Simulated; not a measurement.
# Charge state 0 of O_i (8-fold void) in SiO2 (P3_221), part 2 of 4

One charge state (0) of a self-interstitial in SiO2 (P3_221), run in a cell of 72 host atoms with 1 O put in.

Plane-wave PAW DFT, PBEsol, HSE06 and PBE0; relaxation and single points of a defect supercell.

So far. Step 2 (Relaxation, PBEsol): After 80 cycles the residual stands at 0.079, against 1.6 at cycle 41 and a least value of 0.027. The cap of 80 cycles in the input ended the loop.

## 3. Relaxation

Level of this step: plane-wave PAW DFT, PBEsol; relaxation of all atoms of a supercell; PAW set soft_1.

Each atom starts 0.05 Å or so off its site in a random direction: a symmetric start keeps its symmetry, and would miss off-centre moves and Jahn–Teller distortions. Forces are taken at one point at (¼, ¼, ¼).

The mend: a small smearing, so that levels that cross can share an electron.

q0.relax_smeared/input.yaml

```yaml
crystal:
  lattice:
    - [4.94823701, 0.0, 0.0]
    - [-2.4741185, 4.28529895, 0.0]
    - [0.0, 0.0, 5.44124108]
  atoms:
    - { symbol: Si, position: [0.0, 0.470263, 0.333333] }
    - { symbol: Si, position: [0.529737, 0.529737, 0.0] }
    - { symbol: Si, position: [0.470263, 0.0, 0.666667] }
    - { symbol: O, position: [0.145358, 0.732865, 0.547981] }
    - { symbol: O, position: [0.587508, 0.854642, 0.881314] }
    - { symbol: O, position: [0.267135, 0.412492, 0.214648] }
    - { symbol: O, position: [0.412492, 0.267135, 0.785352] }
    - { symbol: O, position: [0.854642, 0.587508, 0.118686] }
    - { symbol: O, position: [0.732865, 0.145358, 0.452019] }
  supercell: [2, 2, 2]
  defects:
    - { interstitial: { symbol: O, position: [1.0, 0.173757, 0.416667] } }
basis:
  ecutwfc: 420
  xc_grid: 2
hamiltonian:
  xc: pbesol
  pseudopotentials: { kind: paw, paw: { folder: soft_1 }, xc_functional: pbe }
kpoints:
  mp_grid: { grid: [1, 1, 1], shift: [0.25, 0.25, 0.25] }
scf:
  occupations: { method: fermi_dirac, width: 0.01 }
  max_iter: 80
output:
  forces: true
  charged_corrections:
    epsilon: [2.49, 2.49, 2.52]
    static_epsilon: [4.63, 4.63, 4.85]
    defect_position: [1.0, 0.17373, 0.416667]
relax:
  f_tol: 0.02
  max_steps: 60
  random_displacement: { amplitude: 0.05, seed: 795 }
checkpoint:
  write: "../q0.relax_smeared.run"
  compress: false
  write_wavefunctions: true
  write_every: 100000
```

On the command line:

```console
dft run input.yaml --threads 8 --pin off --max-ram 18841MiB --backend cpu --events-out ev --progress --plain --runs-dir out
```

Numbers of over 12 decimals in the logs are rounded to 6 here.

Output:

```text
[...]
Crystal: 73 atoms, lattice volume = 923.038 Å³
Basis set: ecut = 420 eV, 18049 PW (Γ), exchange–correlation on 144×144×150 points (8 copies of the dense FFT grid, shifted against one another)
Bands: 268, of which v1, the nominal top of the filled ones, is band 195 counted from 1 (194 counted from 0)
Symmetry: 1 space group operations
k-points: 1
[...]
SCF iter   1: F=—  HF=-42505.776349 eV  |F-HF|=—  |Δ(HF+E_count)|=         —  Δρ=1.27e-1  dr2=1.31e2  ethr=3.10e-3  ⟨swp⟩=6.0  Hψ=1194  notcnv=0  defer=20
[...]
SCF iter  28: F=-42469.545187 eV  HF=-42469.545188 eV  |F-HF|=1.36e-6  |Δ(HF+E_count)|=   3.39e-7  Δρ=3.02e-5  dr2=2.37e-6  ethr=2.56e-9  ⟨swp⟩=2.0  Hψ=617  notcnv=0
SCF 1 converged in 28 iterations: F = -42469.545187 eV  dr2 = 2.37e-6
[...]
relax step   1: F+E_penalty+E_count = -42469.54518663 eV  Δ(F+E_penalty+E_count) = +0.000e0 eV  max|allowed force component| = 3.262e0 eV/Å  Δτ_max = 0.0000 Å  (28 SCF iters, dr2 threshold 1.00e-5 eV, accepted)
[... the SCF cycles and remarks between the steps are left out from here to the last step ...]
relax step   2: F+E_penalty+E_count = -42471.27562157 eV  Δ(F+E_penalty+E_count) = -1.730e0 eV  max|allowed force component| = 2.161e0 eV/Å  Δτ_max = 0.1316 Å  (16 SCF iters, dr2 threshold 1.00e-4 eV, accepted)
relax step   3: F+E_penalty+E_count = -42472.50569547 eV  Δ(F+E_penalty+E_count) = -1.230e0 eV  max|allowed force component| = 9.495e-1 eV/Å  Δτ_max = 0.1948 Å  (14 SCF iters, dr2 threshold 1.00e-4 eV, accepted)
relax step   4: F+E_penalty+E_count = -42472.80946410 eV  Δ(F+E_penalty+E_count) = -3.038e-1 eV  max|allowed force component| = 9.737e-1 eV/Å  Δτ_max = 0.2000 Å  (17 SCF iters, dr2 threshold 1.00e-4 eV, accepted)
relax step   5: F+E_penalty+E_count = -42473.32707036 eV  Δ(F+E_penalty+E_count) = -5.176e-1 eV  max|allowed force component| = 1.696e0 eV/Å  Δτ_max = 0.1948 Å  (6 SCF iters, dr2 threshold 1.00e-4 eV, accepted)
relax step   6: F+E_penalty+E_count = -42473.75316813 eV  Δ(F+E_penalty+E_count) = -4.261e-1 eV  max|allowed force component| = 8.198e-1 eV/Å  Δτ_max = 0.1947 Å  (6 SCF iters, dr2 threshold 1.00e-4 eV, accepted)
relax step   7: F+E_penalty+E_count = -42473.73956278 eV  Δ(F+E_penalty+E_count) = +1.361e-2 eV  max|allowed force component| = 1.326e0 eV/Å  Δτ_max = 0.1954 Å  (6 SCF iters, dr2 threshold 1.00e-4 eV, rejected (line search))
relax step   8: F+E_penalty+E_count = -42473.91350536 eV  Δ(F+E_penalty+E_count) = -1.603e-1 eV  max|allowed force component| = 8.013e-1 eV/Å  Δτ_max = 0.0977 Å  (9 SCF iters, accepted)
relax step   9: F+E_penalty+E_count = -42474.08422002 eV  Δ(F+E_penalty+E_count) = -1.707e-1 eV  max|allowed force component| = 1.065e0 eV/Å  Δτ_max = 0.1000 Å  (6 SCF iters, dr2 threshold 1.00e-4 eV, accepted)
relax step  10: F+E_penalty+E_count = -42474.30835489 eV  Δ(F+E_penalty+E_count) = -2.241e-1 eV  max|allowed force component| = 8.856e-1 eV/Å  Δτ_max = 0.1429 Å  (6 SCF iters, dr2 threshold 1.00e-4 eV, accepted)
relax step  11: F+E_penalty+E_count = -42474.38573155 eV  Δ(F+E_penalty+E_count) = -7.738e-2 eV  max|allowed force component| = 1.961e0 eV/Å  Δτ_max = 0.1949 Å  (6 SCF iters, dr2 threshold 1.00e-4 eV, accepted)
relax step  12: F+E_penalty+E_count = -42474.70911719 eV  Δ(F+E_penalty+E_count) = -3.234e-1 eV  max|allowed force component| = 5.766e-1 eV/Å  Δτ_max = 0.2000 Å  (7 SCF iters, dr2 threshold 1.00e-4 eV, accepted)
relax step  13: F+E_penalty+E_count = -42474.88719935 eV  Δ(F+E_penalty+E_count) = -1.781e-1 eV  max|allowed force component| = 6.688e-1 eV/Å  Δτ_max = 0.2000 Å  (7 SCF iters, dr2 threshold 2.88e-5 eV, accepted)
relax step  14: F+E_penalty+E_count = -42474.93268755 eV  Δ(F+E_penalty+E_count) = -4.549e-2 eV  max|allowed force component| = 7.356e-1 eV/Å  Δτ_max = 0.1947 Å  (6 SCF iters, dr2 threshold 3.87e-5 eV, accepted)
relax step  15: F+E_penalty+E_count = -42475.05768136 eV  Δ(F+E_penalty+E_count) = -1.250e-1 eV  max|allowed force component| = 1.507e0 eV/Å  Δτ_max = 0.1353 Å  (6 SCF iters, dr2 threshold 1.00e-4 eV, accepted)
relax step  16: F+E_penalty+E_count = -42475.11068811 eV  Δ(F+E_penalty+E_count) = -5.301e-2 eV  max|allowed force component| = 5.027e-1 eV/Å  Δτ_max = 0.2000 Å  (6 SCF iters, dr2 threshold 1.00e-4 eV, accepted)
relax step  17: F+E_penalty+E_count = -42475.13384275 eV  Δ(F+E_penalty+E_count) = -2.315e-2 eV  max|allowed force component| = 1.815e-1 eV/Å  Δτ_max = 0.1644 Å  (6 SCF iters, dr2 threshold 2.81e-5 eV, accepted)
relax step  18: F+E_penalty+E_count = -42475.14110675 eV  Δ(F+E_penalty+E_count) = -7.264e-3 eV  max|allowed force component| = 8.804e-2 eV/Å  Δτ_max = 0.0814 Å  (6 SCF iters, dr2 threshold 3.66e-6 eV, accepted)
relax step  19: F+E_penalty+E_count = -42475.14232855 eV  Δ(F+E_penalty+E_count) = -1.222e-3 eV  max|allowed force component| = 6.270e-2 eV/Å  Δτ_max = 0.0209 Å  (6 SCF iters, dr2 threshold 1.01e-6 eV, accepted)
relax step  20: F+E_penalty+E_count = -42475.14252009 eV  Δ(F+E_penalty+E_count) = -1.915e-4 eV  max|allowed force component| = 2.128e-2 eV/Å  Δτ_max = 0.0099 Å  (6 SCF iters, dr2 threshold 9.25e-7 eV, accepted)
SCF iter   1: F=—  HF=-42475.143575 eV  |F-HF|=—  |Δ(HF+E_count)|=         —  Δρ=2.65e-4  dr2=2.67e-4  ethr=8.41e-7  ⟨swp⟩=5.0  Hψ=639  notcnv=0  defer=68
[...]
SCF iter   6: F=-42475.142578 eV  HF=-42475.142578 eV  |F-HF|=8.80e-9  |Δ(HF+E_count)|=   4.11e-8  Δρ=1.30e-6  dr2=1.63e-8  ethr=2.56e-11  ⟨swp⟩=3.0  Hψ=1001  notcnv=0
SCF 21 converged in 6 iterations: F = -42475.142578 eV  dr2 = 1.63e-8
relax step  21: F+E_penalty+E_count = -42475.14257805 eV  Δ(F+E_penalty+E_count) = -5.797e-5 eV  max|allowed force component| = 5.654e-3 eV/Å  Δτ_max = 0.0029 Å  (6 SCF iters, accepted)
NSCF: frozen V_eff on 1 k-points
the band table was solved once a step of the walk had ended and its energy, with any forces and stress, was formed, with the checks that follow a solve (1285 applications of the Hamiltonian). They found nothing against the state; [...]
SCF converged after 6 iterations
Free energy (F): -42475.142578 eV
[...]
Internal energy: -42475.142578 eV  (E = F + TS)
E sigma→0 (E₀):  -42475.142578 eV
Fermi energy:    5.678917 eV
[...]
--- Forces (eV/Å), atoms counted from 1 ---
  atom   1  Si     0.00096246    -0.00340121    -0.00565428
  atom   2  Si     0.00190414     0.00056023    -0.00133515
  [... 1 atom left out ...]
  atom   4  O     -0.00051816    -0.00072740    -0.00087029
  atom   5  O     -0.00090998    -0.00087713    -0.00018104
  [... 1 atom left out ...]
  atom   7  O      0.00096880    -0.00042540     0.00014270
  [... 3 atoms left out ...]
  atom  11  Si     0.00022621    -0.00098103     0.00040091
  [... 3 atoms left out ...]
  atom  15  O     -0.00046399    -0.00009578     0.00013639
  [... 23 atoms left out ...]
  atom  39  Si     0.00027569    -0.00095023    -0.00105604
  [... 5 atoms left out ...]
  atom  45  O     -0.00123844    -0.00064044     0.00193138
  [... 7 atoms left out ...]
  atom  53  O     -0.00123878    -0.00003570     0.00017127
  [... 5 atoms left out ...]
  atom  59  O      0.00028452    -0.00020307    -0.00026880
  [... 13 atoms left out ...]
  atom  73  O     -0.00093421     0.00096709     0.00110931
  max |Σ_I F_I| component: 2.97e-5 eV/Å
--- Band table (eV) ---
[...]
--- Relaxed structure (21 steps of the walk, 20 accepted, 0 SCFs on fresh bases) ---
  F+E_penalty+E_count = -42475.14257805 eV   max|allowed force component| = 5.654e-3 eV/Å
  atoms:
    - { symbol: Si, position: [-0.021971, 0.193642, 0.161414] }
    - { symbol: Si, position: [0.259413, 0.258867, -0.003043] }
    [... 1 atom left out ...]
    - { symbol: O, position: [0.063954, 0.433273, 0.302855] }
    - { symbol: O, position: [0.293731, 0.439026, 0.448650] }
    [... 1 atom left out ...]
    - { symbol: O, position: [0.213613, 0.148593, 0.389019] }
    [... 3 atoms left out ...]
    - { symbol: Si, position: [0.265524, 0.272960, 0.501247] }
    [... 3 atoms left out ...]
    - { symbol: O, position: [0.131532, 0.206386, 0.606557] }
    [... 23 atoms left out ...]
    - { symbol: Si, position: [0.726944, -0.016573, 0.329033] }
    [... 5 atoms left out ...]
    - { symbol: O, position: [0.839051, 0.024909, 0.207239] }
    [... 7 atoms left out ...]
    - { symbol: O, position: [0.918285, 0.283750, 0.559450] }
    [... 5 atoms left out ...]
    - { symbol: O, position: [0.792013, 0.921964, 0.439939] }
    [... 13 atoms left out ...]
    - { symbol: O, position: [0.029650, 0.272770, 0.300413] }
```

Elapsed: 2 min, on 8 threads of Arm Neoverse V2, shared host; peak memory 1.6 GiB.

The steps of the relaxation:

```
step  energy less that of the first step (eV)  largest force component (eV/Å)
   1                                   0.0000                          3.2616
   2                                  -1.7304                          2.1606
   3                                  -2.9605                          0.9495
   4                                  -3.2643                          0.9737
   5                                  -3.7819                          1.6963
   6                                  -4.2080                          0.8198
   7                                  -4.1944                          1.3258
   8                                  -4.3683                          0.8013
   9                                  -4.5390                          1.0648
  10                                  -4.7632                          0.8856
  11                                  -4.8405                          1.9607
  12                                  -5.1639                          0.5766
  13                                  -5.3420                          0.6688
  14                                  -5.3875                          0.7356
  15                                  -5.5125                          1.5074
  16                                  -5.5655                          0.5027
  17                                  -5.5887                          0.1815
  18                                  -5.5959                          0.0880
  19                                  -5.5971                          0.0627
  20                                  -5.5973                          0.0213
  21                                  -5.5974                          0.0057
```

Relaxation step 7 was tried and not accepted.

The atoms that moved most (Å, from the sites as typed, ahead of the random displacement, the mean shift of all atoms taken out):

```
atom      dx      dy      dz  length
 O73  -0.198   0.843  -1.267   1.534
  O4  -0.418   0.567   0.313   0.771
 O25   0.271   0.428  -0.014   0.507
 O45  -0.036  -0.415  -0.206   0.465
 Si1  -0.013  -0.361  -0.059   0.366
 O35  -0.018   0.227   0.224   0.320
 O23  -0.034   0.227   0.157   0.278
Si29   0.048   0.235   0.099   0.260
```

The largest force component ends at 0.0057 eV/Å, within the tolerance of 0.02 eV/Å. The energy fell by 5.60 eV, counted from the randomly displaced start.

Neighbours of O73 at the end:

```
atom  distance (Å)
  O4         1.449
 Si1         1.662
Si21         2.409
 O45         2.445
  O6         2.675
 O44         2.747
  O5         2.800
  O7         2.827
```

Among the bonds that opened: Si1–O4 1.62 to 2.59 Å.

Among the atoms that came to bonding distance: Si1–O73 1.66 Å (from 2.79); O4–O73 1.45 Å (from 2.28).

(Part 2 of 4 ends here.)

[Logs are printed without paths, hosts, clocks, repeated set-up lines and the standing remarks that a program may print on its own settings, such as how far it seeks lower states.]

[Hosts, paths, dates, database ids (printed as entryN), source tags and the programs' standing remarks are cut or masked in the printed files.]

[A defect's name tells the site on which it was built; relaxed atoms can leave that site.]

[For some hosts the program warned that the k-mesh of the response run may be too coarse for force constants and the static dielectric constant; such warnings are not shown here.]
